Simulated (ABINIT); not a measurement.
# Beyond one shot: CdF2 (Fm-3m), part 2 of 2

Aim: iterate the self-energy on CdF2 (Fm-3m) and follow the gap from cycle to cycle.

ABINIT 10.8.3; PBE and many-body steps on it, plane waves. Known limits of the many-body steps: not at the basis limit; d shell near the gap, gap tends to lie low; no spin-orbit coupling; coarse k mesh.

So far. Step 11 (evGW, cycle 1): Against G0W0 in ABINIT (4×4×4 mesh, 119 bands, screening to 163.3 eV, Godby-Needs plasmon pole), the gap moves by +1.138 eV. Step 14 (evGW, cycle 2): Against the cycle before, the gap moves by +0.120 eV.

## (17) evGW, cycle 3

This step: evGW on PBE, plane waves, norm-conserving pseudopotentials.

Input file run.abi:

```
acell 3*1.0 Angstrom
rprim 
  0.000000000000 2.694000000000 2.694000000000
  2.694000000000 -0.000000000000 2.694000000000
  2.694000000000 2.694000000000 -0.000000000000
ntypat 2
znucl 48 9
natom 3
typat 1 2 2
xred 
  0.000000000000 0.000000000000 0.000000000000
  0.250000000000 0.250000000000 0.250000000000
  0.750000000000 0.750000000000 0.750000000000
pp_dirpath "pseudos"
pseudos "Cd.upf, F.upf"
ecut 47
ngkpt 4 4 4
nshiftk 1
shiftk 0 0 0
kptopt 1
chksymbreak 0
istwfk *1
occopt 1
irdwfk 1
optdriver 4
nband 119
gwcalctyp 10
ecutsigx 47
symsigma 1
nkptgw 8
kptgw 
  0.0000000000 0.0000000000 0.0000000000
  0.2500000000 0.0000000000 0.0000000000
  0.5000000000 0.0000000000 0.0000000000
  0.2500000000 0.2500000000 0.0000000000
  0.5000000000 0.2500000000 0.0000000000
  -0.2500000000 0.2500000000 0.0000000000
  0.5000000000 0.5000000000 0.0000000000
  -0.2500000000 0.5000000000 0.2500000000
bdgw 
  7 27
  7 27
  7 27
  7 27
  7 27
  7 27
  7 27
  7 27
ecuteps 6
irdscr 1
ppmodel 1
irdqps 1
indata_prefix "in"
outdata_prefix "out"
tmpdata_prefix "tmp"
```

Command:

```
OMP_NUM_THREADS=1 mpirun -n 4 abinit run.abi > log
```

Run time: 3.1 min. Hardware: 4 MPI ranks of Arm Neoverse V1, shared host; peak memory 1.7 GiB; 12 min of CPU time.

This step gave:

| Item | Value |
| --- | --- |
| quasiparticle gap on the mesh | 6.587 eV |
| gap of the density functional on the mesh | 3.124 eV |
| k of the valence top | -0.25, 0.5, 0.25 |
| k of the conduction bottom | 0, 0, 0 |
| least direct quasiparticle gap on the computed points | 7.344 eV |

Against the cycle before, the gap moves by +0.018 eV.

## (18) Screening, 4×4×4 mesh, 119 bands, screening to 163.3 eV

This step: RPA screening on PBE, plane waves, norm-conserving pseudopotentials.

Input file run.abi:

```
acell 3*1.0 Angstrom
rprim 
  0.000000000000 2.694000000000 2.694000000000
  2.694000000000 -0.000000000000 2.694000000000
  2.694000000000 2.694000000000 -0.000000000000
ntypat 2
znucl 48 9
natom 3
typat 1 2 2
xred 
  0.000000000000 0.000000000000 0.000000000000
  0.250000000000 0.250000000000 0.250000000000
  0.750000000000 0.750000000000 0.750000000000
pp_dirpath "pseudos"
pseudos "Cd.upf, F.upf"
ecut 47
ngkpt 4 4 4
nshiftk 1
shiftk 0 0 0
kptopt 1
chksymbreak 0
istwfk *1
occopt 1
irdwfk 1
optdriver 3
nband 119
ecuteps 6
inclvkb 2
awtr 1
symchi 1
gwcalctyp 10
mbpt_sciss 4.281 eV
nqptdm 1
qptdm 
  0 0 0
indata_prefix "in"
outdata_prefix "out"
tmpdata_prefix "tmp"
```

Elapsed: 11 s, on 4 MPI ranks; peak memory 0.95 GiB; 42 s of CPU time.

Numbers from this step:

* ε∞ with local fields, on this mesh, along the program's q direction: 2.289
* the same without local fields: 2.410
* plasma frequency: 34.62 eV
* plane waves in the screening matrix: 169

This screening uses the functional's bands under a rigid shift, the mean opening of the cycle before.

## (19) Screening, 4×4×4 mesh, 119 bands, screening to 163.3 eV

This step: RPA screening on PBE from quasiparticle energies, plane waves, norm-conserving pseudopotentials.

Changes to run.abi since step 18:

```diff
@@ -30,7 +30,13 @@
 symchi 1
+irdqps 1
 gwcalctyp 10
-mbpt_sciss 4.281 eV
-nqptdm 1
+nqptdm 7
 qptdm 
-  0 0 0
+  0.2500000000 0.0000000000 0.0000000000
+  0.5000000000 0.0000000000 0.0000000000
+  0.2500000000 0.2500000000 0.0000000000
+  0.5000000000 0.2500000000 0.0000000000
+  -0.2500000000 0.2500000000 0.0000000000
+  0.5000000000 0.5000000000 0.0000000000
+  -0.2500000000 0.5000000000 0.2500000000
 indata_prefix "in"
```

Input file mrgscr.stdin:

```
2
merged
q0_SCR
out_SCR
1
```

Command:

```
OMP_NUM_THREADS=1 mpirun -n 4 abinit run.abi > log; mrgscr < mrgscr.stdin
```

The job ended after 36 s (4 MPI ranks; peak memory 0.97 GiB; 2.4 min of CPU time).

Numbers from this step:

```yaml
plasma_frequency: 34.62 eV
plane_waves_in_the_screening_matrix: 169
```

This screening reads the quasiparticle levels of the cycle before.

## (20) evGW, cycle 4

This step: evGW on PBE, plane waves, norm-conserving pseudopotentials.

Changes to run.abi since step 19:

```diff
@@ -24,12 +24,10 @@
 irdwfk 1
-optdriver 3
+optdriver 4
 nband 119
-ecuteps 6
-inclvkb 2
-awtr 1
-symchi 1
-irdqps 1
 gwcalctyp 10
-nqptdm 7
-qptdm 
+ecutsigx 47
+symsigma 1
+nkptgw 8
+kptgw 
+  0.0000000000 0.0000000000 0.0000000000
   0.2500000000 0.0000000000 0.0000000000
@@ -41,2 +39,15 @@
   -0.2500000000 0.5000000000 0.2500000000
+bdgw 
+  7 27
+  7 27
+  7 27
+  7 27
+  7 27
+  7 27
+  7 27
+  7 27
+ecuteps 6
+irdscr 1
+ppmodel 1
+irdqps 1
 indata_prefix "in"
```

Command:

```
OMP_NUM_THREADS=1 mpirun -n 4 abinit run.abi > log
```

The job ended after 3.1 min (4 MPI ranks; peak memory 1.7 GiB).

This step gave:

```yaml
quasiparticle_gap_on_the_mesh: 6.589 eV
gap_of_the_density_functional_on_the_mesh: 3.124 eV
k_of_the_valence_top: -0.25, 0.5, 0.25
k_of_the_conduction_bottom: 0, 0, 0
least_direct_quasiparticle_gap_on_the_computed_points: 7.346 eV
```

Against the cycle before, the gap moves by +0.002 eV.

## (21) The runs together

Times are wall times on 4 MPI ranks of Arm Neoverse V1, shared host, good to a factor of about two. A run's time includes the screening step that it read.

```tsv
run	mesh	bands	screening cutoff (eV)	DFT gap (eV)	gap on the mesh (eV)	direct (eV)	ε∞ used	time
G0W0	4×4×4	119	163.3	3.124	5.311	6.071	2.76	53 s
evGW0, cycle 1	4×4×4	119	163.3	3.124	5.757	6.550	2.76	3.8 min
evGW0, cycle 2	4×4×4	119	163.3	3.124	5.719	6.477	2.76	3.8 min
evGW0, cycle 3	4×4×4	119	163.3	3.124	5.709	6.473	2.76	3.8 min
evGW0, cycle 4	4×4×4	119	163.3	3.124	5.711	6.474	2.76	3.8 min
evGW, cycle 1	4×4×4	119	163.3	3.124	6.449	7.206	2.36	3.8 min
evGW, cycle 2	4×4×4	119	163.3	3.124	6.569	7.327	2.30	3.8 min
evGW, cycle 3	4×4×4	119	163.3	3.124	6.587	7.344	2.29	3.8 min
evGW, cycle 4	4×4×4	119	163.3	3.124	6.589	7.346	2.29	3.8 min
```

## (22) Summary of results

| Item | Value |
| --- | --- |
| G0W0 | 5.311 eV |
| evGW0, cycle 1 | 5.757 eV |
| evGW0, cycle 2 | 5.719 eV |
| evGW0, cycle 3 | 5.709 eV |
| evGW0, cycle 4 | 5.711 eV |
| evGW, cycle 1 | 6.449 eV |
| evGW, cycle 2 | 6.569 eV |
| evGW, cycle 3 | 6.587 eV |
| evGW, cycle 4 | 6.589 eV |
| known limits | not at the basis limit; d shell near the gap, gap tends to lie low; no spin-orbit coupling; coarse k mesh |

In words: Only the bands that the input lists are updated; the others, empty or deep, keep the functional's energies or take a rigid shift. The evGW loop starts from the last levels of evGW0, so its cycles and time come on top of those. evGW0 ends at 5.71 eV, +0.40 eV from G0W0, after 4 cycles that took 12 min beside the first screening; the last moved the gap by 0.002 eV. evGW ends at 6.59 eV, +1.28 eV from G0W0, after 4 cycles that took 15 min beside the first screening; the last moved the gap by 0.002 eV. The first cycle of evGW0 takes the full correction, without the factor Z, so it overshoots the one-shot value. Bands and cutoff are finite, so the gap is not at the basis limit. The miss can reach some tenths of an eV and take either sign; the mesh is an error of its own. The 4×4×4 mesh is coarse for this cell, which bears on the long-range parts of exchange and screening. In the updated screening the q = 0 part is built from Kohn-Sham bands under a rigid shift, the other q from the quasiparticle levels. A d shell, filled or nearly so, lies near the gap. One-shot GW converges very slowly in bands there, not always from below, and on a semilocal start the gap tends to come out low; starts rich in exact exchange can overshoot instead. The many-body steps are scalar-relativistic: spin-orbit coupling is not in them.

[Paths, hosts, dates, memory and timing lines, banners, echoed tables and standing remarks are left out of the program output.]

[Logs are printed without paths, hosts, clocks, repeated set-up lines and the standing remarks that a program may print on its own settings, such as how far it seeks lower states.]

[Runs of the session that timed out or met a known fault of the program may be left out.]

[Hosts, paths, dates, database ids (printed as entryN), source tags and the programs' standing remarks are cut or masked in the printed files.]

[G0W0 gaps are taken among the corrected bands and points alone; a level outside them can change the order at an edge.]

[Where the unnamed code stands beside ABINIT at settings called matched, ABINIT's density can come from a denser mesh and the files from another edition; pairs whose starting gaps differed by over 0.03 eV were left out, so agreement reads better than it is.]
